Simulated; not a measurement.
# Knight shift and Korringa relaxation time of ⁶³Cu in θ-Al₂Cu from the induced contact field

I want to find the copper line of θ-Al₂Cu, the equilibrium precipitate of aluminium–copper alloys, in an NMR spectrum. For that I need to know how far the conduction electrons shift the ⁶³Cu resonance, and how long the nuclei take to recover between pulses. I have density-functional (PBE) runs in which a uniform field acts on the electron spins only. From one of them I work out the shift and the relaxation time by hand, and then I check whether its enormous field was small enough.

| quantity | symbol | value | unit | origin |
| --- | --- | --- | --- | --- |
| applied field | B_1 | 200 | T | set in the calculation |
| induced spin moment per cell | M | 0.03228 | μB | computed [1] |
| contact field at Cu from the valence electrons | B_val | 0.3038 | T | computed [1] |
| the same with the response of the core shells | B_tot | 0.2606 | T | computed [1] |
| atoms in the cell | n | 6 | – | from the cell |
| g factor of ⁶³Cu | g_N | 1.4824 | – | tabulated nuclear g factor |
| temperature | T | 150 | K | chosen condition |
| second field | B_2 | 400 | T | set in the calculation |

[1] Computed: unnamed code, PBE, k mesh 9×9×9, collinear, uniform Zeeman field on the spins, smearing 0.1 eV, positions as given in the measured cell.

Constants: N_A = 6.0221×10²³ 1/mol; μ_B = 9.2740×10⁻²⁴ J/T; μ_0 = 1.2566×10⁻⁶ N/A²; ħ = 1.0546×10⁻³⁴ J s; k_B = 1.3806×10⁻²³ J/K; g_e = 2.0023; μ_N = 5.0508×10⁻²⁷ J/T; h = 6.6261×10⁻³⁴ J s.

## From spin density to field

I start with a small sphere of radius a around the nucleus, uniformly magnetised with moment density m. Its surface carries a current m sin θ per unit length. The ring between θ and θ + dθ has radius a sin θ and lies at distance a from the centre, so the rings add up to

B = (μ₀m/2) ∫₀^π sin³θ dθ = (μ₀m/2)(4/3) = (2/3) μ₀m

Spin density outside the sphere acts as dipoles. Its spherical part gives nothing at the centre, because ∫₀^π (3cos²θ − 1) sin θ dθ = 0. I drop the non-spherical part: at this tetragonal site it makes the shift depend on orientation but leaves the average unchanged. With m = μ_B ρ_s(0),

B_contact = (2/3) μ₀ μ_B ρ_s(0)

The valence field then corresponds to a spin density at the nucleus of

ρ_s(0) = 0.3038 T / (2/3 × 1.2566×10⁻⁶ N/A² × 9.2740×10⁻²⁴ J/T × 10³⁰ Å³/m³) = 0.0391 Å⁻³

## Susceptibility, coupling and shift

The moment per cell and per tesla is

M/B₁ = 0.03228 μ_B / 200 T = 1.614×10⁻⁴ μ_B/T

Per mole of atoms, with 1 J/T² = 0.1 emu,

χ_s = N_A μ_B (M/B₁)/n

χ_s = 6.0221×10²³ mol⁻¹ × 9.2740×10⁻²⁴ J/T × 1.614×10⁻⁴ T⁻¹ / 6 × 0.1 emu T²/J = 15.0×10⁻⁶ emu/mol

The shift is the contact field divided by the applied field. It splits into a coupling and a susceptibility per atom:

K = B_tot/B₁ = [B_tot/(M/n)] × [(M/n)/B₁] = A_hf χ

A_hf = 0.2606 T / (0.03228 μ_B / 6) = 48.4 T/μ_B

This coupling refers to the moment of an average atom of the cell, aluminium included, and not to the moment on copper alone. The shift itself does not depend on that choice:

K = 0.2606 T / 200 T = 1303 ppm

K_val = 0.3038 T / 200 T = 1519 ppm

The difference, −216 ppm, comes from the 1s and 2s shells of copper, which the polarised outer electrons pull apart by exchange. It takes away about a seventh of the valence part. It is not the whole core polarisation: the calculation counts the 3s and 3p electrons of copper as valence, so the response of the 3s shell sits inside K_val. The split gives neither its size nor its sign.

## The same coupling as a relaxation mechanism

For the relaxation time I treat the electrons as non-interacting and keep only the direct contact term of those at the Fermi level. Let N be the density of states per spin and P the average of |ψ(0)|² at the Fermi level. A field moves the two spin populations apart by γₑħB. To first order in B,

ρ_s(0) = γₑħB NP ∫ (−df/dε) dε = γₑħB NP

With μ_B = γₑħ/2 this gives

K = (1/3) μ₀ γₑ²ħ² NP

The contact energy of a nuclear spin I and an electron spin s is

H = C I·s δ(r), with C = (2/3) μ₀ γₑγₙħ²

Its part (C/2)(I₊s₋ + I₋s₊) flips both spins. I take I = ½ for the counting; the result also holds for the spin 3/2 of ⁶³Cu as long as its levels share one spin temperature. The nuclear energy is minute beside k_BT, so the electron enters and leaves at the same energy. The golden rule gives, for each direction,

W = (2π/ħ)(C/2)²(NP)² ∫ f(1 − f) dε

Since f(1 − f) = −k_BT df/dε, the integral is k_BT: only electrons that close to the Fermi level find an empty state to scatter into. Both directions together give

1/T₁ = 2W = (π/ħ) C²(NP)² k_BT

The expression for K shows that C NP = 2(γₙ/γₑ)K, and so

T₁TK² = (ħ/4πk_B)(γₑ/γₙ)² = 𝒮

For the numbers,

ħ/(4πk_B) = 1.0546×10⁻³⁴ J s / (4π × 1.3806×10⁻²³ J/K) = 6.079×10⁻¹³ s K

γₑ/γₙ = g_e μ_B/(g_N μ_N) = 1.857×10⁻²³ / 7.487×10⁻²⁷ = 2480

𝒮 = 6.079×10⁻¹³ s K × 2480² = 3.74×10⁻⁶ s K

T₁ = 3.74×10⁻⁶ s K / [(1519×10⁻⁶)² × 150 K] = 0.0108 s

The formula asks for the direct contact shift of the electrons at the Fermi level. K_val is the nearest value I have, but it also holds the response of the filled 3s shell. How far that moves T₁, and in which direction, these runs do not show. I leave out the 1s and 2s term on the assumption that it follows separate p or d electrons. Its rate then adds as a square, which is at most about 2 % here as long as one kind dominates the term. If it followed the same s electrons instead, it would weaken their coupling, and T₁ would be longer by up to about a third.

A further error is in the Korringa relation itself. My K_val contains the exchange enhancement of the uniform response, whereas relaxation samples all wave vectors, where the enhancement is weaker on average. In a simple metal like this one, that effect alone should make the true T₁ longer than my value, as a rough guide by some tens of per cent.

## Was 200 T small enough?

If the response is linear, the shift from the first run predicts the contact field at 400 T:

B_tot(B₂) = 1303×10⁻⁶ × 400 T = 0.5212 T

| quantity | estimate | reference | unit | estimate less reference |
| --- | --- | --- | --- | --- |
| contact field at the second field | 0.5212 | 0.5207 (a) | T | +5.0×10⁻⁴ (+0.1 %) |

(a) Full calculation: unnamed code, PBE, k mesh 9×9×9, smearing 0.1 eV, self-consistent run at 400 T.

The self-consistent run agrees to 0.1 %. The response is odd in the field, so the first correction to K grows as B² and is four times as large at 400 T as at 200 T. Even if the whole difference were curvature, K at 200 T would be off by only a third of 0.1 %.

This agreement tests linearity and nothing else, because both runs share the functional, the mesh and the smearing. It was also to be expected: the Zeeman energy μ_B B is roughly 0.01 to 0.02 eV, several times smaller than the smearing width of 0.1 eV.

## What limits the numbers

The limiting input is the contact field at copper. It is a small difference between two large spin densities at the nucleus, and it depends on which states the mesh and the smearing place at the Fermi level. The smearing is also much wider than k_BT at 150 K, so any finer structure in the density of states is averaged away.

K and A_hf are proportional to B_tot, while T₁ goes as 1/B_val². If I allow a rough 10 % for the contact field, K moves by 10 % and T₁ by 20 %. The core polarisation adds a doubt of its own, since functionals of this kind tend to make it too weak. A 1s and 2s term stronger by a third would lower K by about 5 %, but the 3s part inside B_val would change as well, by an amount I cannot give. For T₁, the 3s part that I could not separate comes on top of the 20 %.

For the experiment, I would look for the line with a spin shift of about 0.13 % upward, to which the orbital shift and the choice of reference compound still add. The copper site is not cubic, so the quadrupole interaction of the spin-3/2 nucleus also displaces and broadens the line. Unless the 3s part of B_val is large, the nuclei recover at 150 K in roughly ten to twenty milliseconds, and a pulse every tenth of a second is then slow enough.

Measured cost of this study's runs, whether or not they are used above (PBE, spin-polarised, Al2Cu, 6 atoms, k-mesh 9×9×9, cutoff 420 eV), all on 4 threads of Arm Neoverse V1, shared host:

| run | wall time |
| --- | --- |
| SCF, fields at the nuclei and DOS | 12 s |
| SCF and fields at the nuclei | 10 s |

[Starting structures of one or more of these runs were taken from the Crystallography Open Database.]
